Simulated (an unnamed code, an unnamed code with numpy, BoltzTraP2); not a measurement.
Computed results, one entry a study.

### CaS (Oldhamite): polar coupling, polarons and model mobilities

Symmetry: Fm-3m, No. 225, cubic system. The conventional cell has a = 5.686 Å, b = 5.686 Å, c = 5.686 Å, α = 90.00°, β = 90.00°, γ = 90.00°. Nearest to Ca lie 6 S at 2.84 Å. Nearest to S lie 6 Ca at 2.84 Å. Farther neighbours and most contacts between anions are not listed.

```yaml
method: DFT PBE, scalar-relativistic, plane waves, PAW
program: the unnamed code and the unnamed code with numpy post-processing
settings_of_one_run: cutoff 420 eV, 8×8×8 k-mesh, fixed occupations
cost: 3 runs, 19 s in all on 2 threads of Intel Xeon Platinum 8259CL at 2.50GHz (Skylake/Cascade Lake), shared host (the runs of this entry)
notes: The database entry behind the starting cell differs from later determinations by our own check (0.1 to 0.3 % short, probably kX units). The continuum model cannot tell whether a carrier traps itself on a few atoms, as holes do in many halides and oxides. Two models stand side by side: the polaron model dresses the carrier and counts polar modes alone, while the relaxation-time model keeps the bare mass and adds acoustic and impurity scattering, so their mobilities need not agree. Hellwarth’s formula also reads low where kT is well under the phonon energy, by about 3kT/2ħω. These are closed-form models on parabolic, isotropic bands, good for trends. They leave out intervalley, optical deformation and piezoelectric scattering, so where polar coupling is weak the mobilities can be several times too high, for holes up to ten times. Semilocal functionals usually give gaps that are too small, and light masses that are too light along with them. Without spin–orbit coupling the valence top is threefold; the coupling would split off one band and change the heavy-hole masses.
electron_polaron: α = 1.48, binding 64.1 meV, Hellwarth mobility (polar modes) 45.3 cm²/Vs at 300 K
hole_polaron: α = 1.86, binding 80.9 meV, Hellwarth mobility (polar modes) 16 cm²/Vs at 300 K
hole_mobility_model_300_k_1e17_cm_minus3: 30.4 cm²/Vs
electron_hydrogenic_level: 40.7 meV, effective-mass donor or acceptor, conductivity mass and static constant
electron_bohr_radius: 14.9 Å
hole_hydrogenic_level: 84.2 meV, effective-mass donor or acceptor, conductivity mass and static constant
hole_bohr_radius: 7.22 Å
froehlich_estimate_of_the_gap_shift: -141 meV, zero-point, weak-coupling estimate
wannier_exciton_binding: 153, 27.4 meV, with eps_inf and with eps_static
```

The relaxation-time mobilities include in-scattering, computed again from the inputs after a first pass without it. Both carriers couple with intermediate strength, and form large polarons of raised mass.

[Launcher and loader lines and one remark on files are left out of these logs.]

[Logs are printed without paths, hosts, clocks, repeated set-up lines and the standing remarks that a program may print on its own settings, such as how far it seeks lower states.]

[Hosts, paths, dates, database ids (printed as entryN), source tags and the programs' standing remarks are cut or masked in the printed files.]
